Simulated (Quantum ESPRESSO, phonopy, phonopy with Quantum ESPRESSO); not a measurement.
Entries from a set of simulations; values are calculated unless marked as measured.

```
! title: RbCl (Fm-3m): phonons against volume
! method: DFT LDA, scalar-relativistic, plane waves, GBRV ultrasoft pseudopotentials
! program: Quantum ESPRESSO 7.5, phonopy with Quantum ESPRESSO 4.10.0 / 7.5 and phonopy 4.10.0
! settings of one run: cutoff 40 Ry, 6×6×6 k-mesh, fixed occupations, 2×2×2 supercell, supercell k mesh 3×3×3, displacement 0.02 Å
! notes: The database entry behind the starting cell differs from later determinations by our own check (about 0.5 % short). The supercell is 7.6 Å across at its narrowest and was not tested against a larger one: only its own wavevectors are exact, and acoustic branches between them, with the entropy at low temperature, can be off.
! volume expansion coefficient at 300 K: 105.7 1e-6/K
! isothermal bulk modulus at 300 K: 18.09 GPa
! C_P at 300 K: 25.70 J/mol-atom/K
! Grüneisen parameter at 300 K: 1.573
! mean mode Grüneisen parameter at 300 K: 1.48
CELL_PARAMETERS angstrom
0.00000 3.18725 3.18725
3.18725 0.00000 3.18725
3.18725 3.18725 0.00000
ATOMIC_POSITIONS crystal
Rb 0.00000 0.00000 0.00000
Cl 0.50000 0.50000 0.50000
```

Measured cost of this study's runs, whether or not they are used above (LDA, RbCl, cutoff 40 Ry), on shared hosts:

| program | run | atoms | k-mesh | supercell | hardware | runs | wall time |
| --- | --- | --- | --- | --- | --- | --- | --- |
| Quantum ESPRESSO's pw.x | SCF | 2 | 6×6×6 | – | 4 MPI ranks of Arm Neoverse V1 | 1 | 3.3 s |
| Quantum ESPRESSO's pw.x | cell relaxation | 2 | 4×4×4 | – | 4 MPI ranks of Arm Neoverse V1 | 1 | 17 s |
| Quantum ESPRESSO's pw.x | SCF | 2 | 4×4×4 | – | 4 MPI ranks of Arm Neoverse V1 | 6 | 3 to 3.2 s each |
| Quantum ESPRESSO's ph.x | phonons by linear response | 2 | 4×4×4 | – | 4 MPI ranks of Arm Neoverse V1 | 6 | 41 to 43 s each |
| Quantum ESPRESSO's pw.x | SCF | 16 in the unit cell | 3×3×3 | 2×2×2 | 2 MPI ranks of Arm Neoverse V1 | 7 | 3.2 to 3.7 min each |

Each time is that of one step. Some steps read the files of earlier runs, which need not all be listed here.

[Logs are printed without paths, hosts, clocks, repeated set-up lines and the standing remarks that a program may print on its own settings, such as how far it seeks lower states.]

[Hosts, paths, dates, database ids (printed as entryN), source tags and the programs' standing remarks are cut or masked in the printed files.]

[A step with changed settings may run another functional than the one named; its input shows which.]
